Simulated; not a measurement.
# The substitutional impurity In_Si in SiO2 (P3_121) at charge +1, part 2 of 2

One charge state (+1) of a substitutional impurity in SiO2 (P3_121), run in a cell of 72 host atoms with 1 Si taken out and 1 In put in.

Plane-wave PAW DFT, r2SCAN; relaxation and single points of a defect supercell at fixed charge in a uniform background.

So far: Set-up; Relaxation, r2SCAN.

## 3. Levels and charges at this geometry

Level of this step: plane-wave PAW DFT, r2SCAN; single point of a charged defect supercell on the structure relaxed with r2SCAN; PAW set soft_1.

The relaxed structure is kept and the sampling changed to a 2×2×2 shifted mesh. This run also reports how far each state near the gap is spread.

The sampling is now a 2×2×2 shifted mesh.

File qp1.point/input.yaml:

```yaml
crystal:
  checkpoint: "../qp1.relax_smeared.run"
  host: checkpoint
total_charge: 1
basis:
  ecutwfc: 500
  xc_grid: 2
hamiltonian:
  xc: r2scan
  pseudopotentials: { kind: paw, paw: { folder: soft_1 } }
kpoints:
  mp_grid: { grid: [2, 2, 2], shift: [0.5, 0.5, 0.5] }
scf:
  occupations: { method: fermi_dirac, width: 0.01 }
  max_iter: 100
output:
  forces: true
  eigenvalues: true
  charged_corrections:
    epsilon: [2.49, 2.49, 2.52]
    static_epsilon: [4.64, 4.64, 4.86]
    defect_position: [0.265514, 0.265514, 0.5]
  eigenstates: { localisation: true }
  populations: true
  band_densities: [{ bands: [v1, v1] }, { bands: [c1, c1] }]
  write_density: true
  write_potential: true
  volumetric_format: npy
checkpoint:
  read: "../qp1.relax_smeared.run"
  write: "../qp1.point.run"
  compress: false
  write_wavefunctions: false
  write_every: 100000
```

Launch:

```
dft run input.yaml --threads 4 --pin off --max-ram 15073MiB --backend cpu --events-out ev --progress --plain --runs-dir out
```

Numbers of over 12 decimals in the logs are rounded to 6 here.

What it wrote:

```text
[...]
crystal.checkpoint: the structure is that of <dir>, a `relax` run, at its step 10: its result, under r2scan at a charge of 1 e; 72 atoms read, 0 with a starting moment; crystal.structure_sha256 for this input is
[...]
Crystal: 72 atoms, lattice volume = 908.797 Å³
Basis set: ecut = 500 eV, 23025 PW (Γ), exchange–correlation on 144×144×160 points (8 copies of the dense FFT grid, shifted against one another)
Bands: 268, of which v1, the nominal top of the filled ones, is band 196 counted from 1 (195 counted from 0)
Symmetry: 1 space group operations
[...]
k-points: 4 of 8 (time reversal used)
[...]
Stability of the state it starts from, as read at its close in the unpolarized treatment: not read negative (Ritz values of 1 − χ₀K, real part plus size of imaginary part, from 1.2 to 1.3, by its mixing steps under no symmetry)
[...]
SCF iter  20: F=-47689.510954 eV  HF=-47689.510954 eV  |F-HF|=6.01e-8  |Δ(HF+E_count)|=   9.60e-9  Δρ=2.04e-6  dr2=6.71e-8  dr2_τ=6.59e-10  ethr=2.55e-11  ⟨swp⟩=10.2  Hψ=6665  notcnv=0
SCF 1 converged in 20 iterations: F = -47689.510954 eV  dr2 = 6.71e-8
[...]
SCF converged after 20 iterations
Free energy (F): -47689.510954 eV
[...]
Internal energy: -47689.484083 eV  (E = F + TS)
E sigma→0 (E₀):  -47689.497519 eV
Entropy (-TS):   -0.026871 eV (-0.373 meV/atom)
Fermi energy:    2.186813 eV
[...]
--- Forces (eV/Å), atoms counted from 1 ---
  atom   1  Si     0.00902342     0.00471936    -0.01386549
  atom   2  Si    -0.01498284     0.00600176    -0.01078208
  [... 1 atom left out ...]
  atom   4  O     -0.00632001    -0.00451912     0.00362915
  [... 4 atoms left out ...]
  atom   9  O      0.02631717    -0.01310155    -0.02566506
  atom  10  In     0.01134396     0.01358902     0.00944584
  [... 1 atom left out ...]
  atom  12  Si     0.00195150    -0.02338781     0.01907122
  [... 1 atom left out ...]
  atom  14  O     -0.00311503    -0.00830222     0.02169668
  [... 1 atom left out ...]
  atom  16  O     -0.00713465     0.00242188    -0.00283792
  [... 13 atoms left out ...]
  atom  30  Si     0.00851448    -0.00064920    -0.04401418
  [... 1 atom left out ...]
  atom  32  O      0.00871887    -0.00562004    -0.01589908
  [... 5 atoms left out ...]
  atom  38  Si    -0.02040344     0.01575855     0.01241340
  [... 34 atoms left out ...]
  max |Σ_I F_I| component: 4.78e-4 eV/Å
[...]
F Makov-Payne    = n/a  (the rows are of the electrons' constant alone; dft place-levels tells what screens the charge)
[...]
--- Band table (eV) ---
[...]
[... further k-points left out ...]
--- Löwdin populations: 72 sites ---
  site symbol       q [e]
     0     Si      2.1867
     1     Si      2.2174
  [... 1 atom left out ...]
     3      O      6.7157
  [... 4 atoms left out ...]
     8      O      6.7174
     9     In     11.5856
  [... 1 atom left out ...]
    11     Si      2.2175
  [... 1 atom left out ...]
    13      O      6.7184
  [... 1 atom left out ...]
    15      O      6.7150
  [... 13 atoms left out ...]
    29     Si      2.2166
  [... 1 atom left out ...]
    31      O      6.7645
  [... 5 atoms left out ...]
    37     Si      2.2161
  [... 34 atoms left out ...]
  spilling = 0.012993 (of n_electrons = 392.000000)
--- Band densities, each state counted as filled ---
  window                                       electrons  max residual (eV)  cut levels
  bands: [v1, v1]                               2.000000             2.6e-9           0
  bands: [c1, c1]                               2.000000             1.1e-8           0
```

The job ended after 2.5 min (4 threads of Intel Xeon Platinum 8375C at 2.90GHz (Ice Lake), shared host; peak memory 5.7 GiB; 9 min of CPU time).

Under r2SCAN at a 2×2×2 shifted mesh the largest force component on this structure is 0.06 eV/Å.

States next to the filling edge at the first k-point, on the run's own zero (eigenstates.tsv). The participation number counts the atoms that a state is spread over, of 72; bands count from 0.

```csv
spin,band,energy (eV),occupation,participation,largest share on,share
both,191,2.039,2.00,30.0,O63,0.09
both,192,2.072,2.00,26.2,O70,0.09
both,193,2.125,2.00,17.6,O4,0.14
both,194,2.146,1.97,18.0,O16,0.16
both,195,2.186,1.04,21.2,O9,0.11
both,196,2.191,0.79,18.4,O14,0.14
both,197,8.541,0.00,6.8,In10,0.32
both,198,9.827,0.00,60.7,In10,0.03
both,199,10.314,0.00,56.6,O32,0.03
both,200,10.442,0.00,50.2,O5,0.04
both,201,10.777,0.00,51.9,O67,0.04
```

Valence electrons by atom (Löwdin), nearest atoms first, with the excess over far atoms of the same element, which can also hold differences between inequivalent host sites (the log counts sites from 0):

```csv
atom,distance from the centre (Å),electrons,excess
In10,0.18,11.586,-
O16,1.90,6.715,-0.061
O4,1.91,6.716,-0.060
O9,2.10,6.717,-0.059
O14,2.11,6.718,-0.057
Si12,3.13,2.217,0.027
Si2,3.13,2.217,0.027
Si38,3.30,2.216,0.025
```

Electrostatic potential energy in the ac plane at fractional y = 0.266, through the centre, with atoms of Si and O and In within 0.45 Å of it. With pseudopotentials it is smooth inside the atoms' cores, unlike the true potential.

Ten even steps from '_' (-32 eV) to '@' (10 eV), each cell a mean:
```
@@@@@@@@%%==........--..::**@@@@@@@@%%==__::....::__..++
####%%**--::==----**--____--####%%##++====::--++::____::
..::++==____++%%%%%%##==--::..::++++::::**%%%%%%##--::::
::....++++++%%@@@@@@@@%%==__..__::****##@@@@@@@@@@%%++__
..__..**%%@@@@@@@@@@@@%%++....__--##@@@@@@@@@@@@@@%%++__
----**%%@@@@@@@@@@@@@@%%##++--==**%%@@@@@@@@@@@@@@%%##++
%%%%%%@@@@@@@@@@@@@@@@@@@@%%****%%@@@@@@@@@@@@@@@@@@@@%%
@@@@@@@@@@@@@@@@@@@@@@@@@@@@%%%%@@@@@@@@@@@@@@@@@@@@@@@@
@@@@@@@@@@@@@@@@@@@@@@@@@@@@@@@@@@@@@@@@@@@@@@@@@@@@@@@@
@@@@@@@@@@%%##****##%%@@@@@@@@@@@@@@@@@@%%####%%%%@@@@@@
@@@@@@@@%%**::____::**%%@@@@@@@@@@@@@@##==....--##%%@@@@
@@@@@@@@##--________==%%%%%%@@@@@@@@%%++..::==__==####%%
%%@@@@@@%%==______..++##==::**@@@@@@%%**....::__--..__::
**%%%%@@%%##==::::==####::__--##%%%%%%**++--::====______
--==**%%##**%%%%%%%%%%%%**==::::--**++--++##%%%%%%++----
____::******%%@@@@@@@@%%##--__..__==**++##@@@@@@@@%%++..
..__::##%%@@@@@@@@@@@@%%##--__..__==%%@@@@@@@@@@@@%%++__
::--**%%@@@@@@@@@@@@@@@@%%##==--==##%%@@@@@@@@@@@@%%##==
####%%@@@@@@@@@@@@@@@@@@@@%%##**##%%@@@@@@@@@@@@@@@@@@%%
@@@@@@@@@@@@@@@@@@@@@@@@@@@@@@%%@@@@@@@@@@@@@@@@@@@@@@@@
@@@@@@@@@@@@@@@@@@@@@@@@@@@@@@@@@@@@@@@@@@@@@@@@@@@@@@@@
@@@@@@@@@@%%######%%@@@@@@@@@@@@@@@@@@%%%%####%%@@@@@@@@
@@@@@@@@%%**::....==##@@@@@@@@@@@@@@%%**--....==##@@@@@@
@@@@@@@@%%==__==--__**%%%%@@@@@@@@@@%%==__==::..**##%%@@
```
Columns run along a (9.8 Å; values clipped at the 3rd and 97th percentile), rows up along c (10.8 Å). Atoms in or near the plane, at fractional coordinates: Si at (0.27, 0.00), Si at (0.00, 0.32), O at (0.49, 0.44), In at (0.28, 0.50), Si at (0.01, 0.83), O at (0.14, 0.89), O at (0.44, 0.94), Si at (0.77, 0.00), Si at (0.52, 0.33), O at (0.94, 0.44), Si at (0.78, 0.50), Si at (0.50, 0.83), O at (0.93, 0.94).

Valence density in the ac plane at fractional y = 0.266, through the centre, with atoms of Si and O and In within 0.45 Å of it. It is the smooth field of the valence electrons, not physical close to the nuclei.

Ten steps, logarithmic in the rise over the least value, from '0' (0.0 e/Å³) to '9' (7.8 e/Å³), each cell a mean:
```
3123454324677631123432357886
4335776434788743356653357997
4346886423567643467753235776
2245664211234322456542112343
3333332100012333333210000122
4432100000012455421000000123
4431000000012455421000000023
3321011110001344320000000012
1100012221000122110112210000
0000023332100000000123321000
0000136886311110001233322221
2100258998534432101222234554
4211258997556763212332246887
5322345664457874334554346898
4334554322245654346764324676
3245664210123432345653212344
3334443100012233333331000123
5432211000001345432100000124
5532100000001355531000000124
4321000110001244421000000013
2110012222100122210112110001
0000013332100000001123321000
0000123333211000001233322211
1001222223444310012222234543
```
Columns run along a (9.8 Å), rows up along c (10.8 Å). Atoms in or near the plane, at fractional coordinates: Si at (0.27, 0.00), Si at (0.00, 0.32), O at (0.49, 0.44), In at (0.28, 0.50), Si at (0.01, 0.83), O at (0.14, 0.89), O at (0.44, 0.94), Si at (0.77, 0.00), Si at (0.52, 0.33), O at (0.94, 0.44), Si at (0.78, 0.50), Si at (0.50, 0.83), O at (0.93, 0.94).

From the caveats of place-levels on the r2SCAN run of this state at a 2×2×2 shifted mesh, each cut to its opening words:

- charge +1: it parts from the run at its places by a charge that spreads by about 4.6 Å along one vector (1.9 Å or more is wide), by its potential at epsilon [2.49, 2.49, [...]
- charge +1: its alignment with the host at atomic sites is doubtful: the mean over the far sites moves by +0.0678 eV from their farther parts to their nearer, more than [...]
- charge +1: its displacements don't fall off away from the defect: farther atoms stand 0.088 Å off the host's places

## 4. What came out

| Item | Value |
| --- | --- |
| charge | +1 |
| total moment | none, the run has no spin polarisation |
| energy over the lowest state of this charge, uncorrected | 0.25 eV |
| energy gained in the first finished relaxation of this state as set up | 14.35 eV, from the randomly displaced start |
| largest displacement from the ideal sites | 0.53 Å |
| neighbours of In10 | O 1.99, O 1.99, O 2.01, O 2.01, Si 3.22, Si 3.22, Si 3.24, Si 3.25 Å |
| move of In10 off its site | 0.18 Å |
| states at the filling edge | filled in part |

What this shows: At charge +1 the cell relaxes by 14.35 eV from its start (a figure that depends in part on that start) in its first finished relaxation; after the last one (r2SCAN) atoms stand up to 0.53 Å from the ideal sites. place-levels (r2SCAN) holds charge +1 at 2 μB (lowest) and 0 μB (0.18 eV over the lowest), and puts (+1/0) at 0.00 eV (with band filling) above the valence top, with a gap of 6.60 eV. Another run of this charge, with another spin or start, lies 0.25 eV lower under r2SCAN at a 2×2×2 shifted mesh, so this is not the ground state. The energy fell by 14.352 eV from the randomly displaced start; against the sites as typed, O14 ends farthest off, by 0.53 Å, once the mean shift is taken out. Under r2SCAN at a 2×2×2 shifted mesh, some levels at the filling edge are filled in part, under a smearing of 0.01 eV. Fixed occupations did not converge here, and a width of 0.01 eV did. Keep in mind: r2SCAN makes the gap too small and tends to spread out bound carriers; spin–orbit coupling, which can matter with heavy atoms, is left out.

[Logs are printed without paths, hosts, clocks, repeated set-up lines and the standing remarks that a program may print on its own settings, such as how far it seeks lower states.]

[Hosts, paths, dates, database ids (printed as entryN), source tags and the programs' standing remarks are cut or masked in the printed files.]

[A defect's name tells the site on which it was built; relaxed atoms can leave that site.]

[For some hosts the program warned that the k-mesh of the response run may be too coarse for force constants and the static dielectric constant; such warnings are not shown here.]
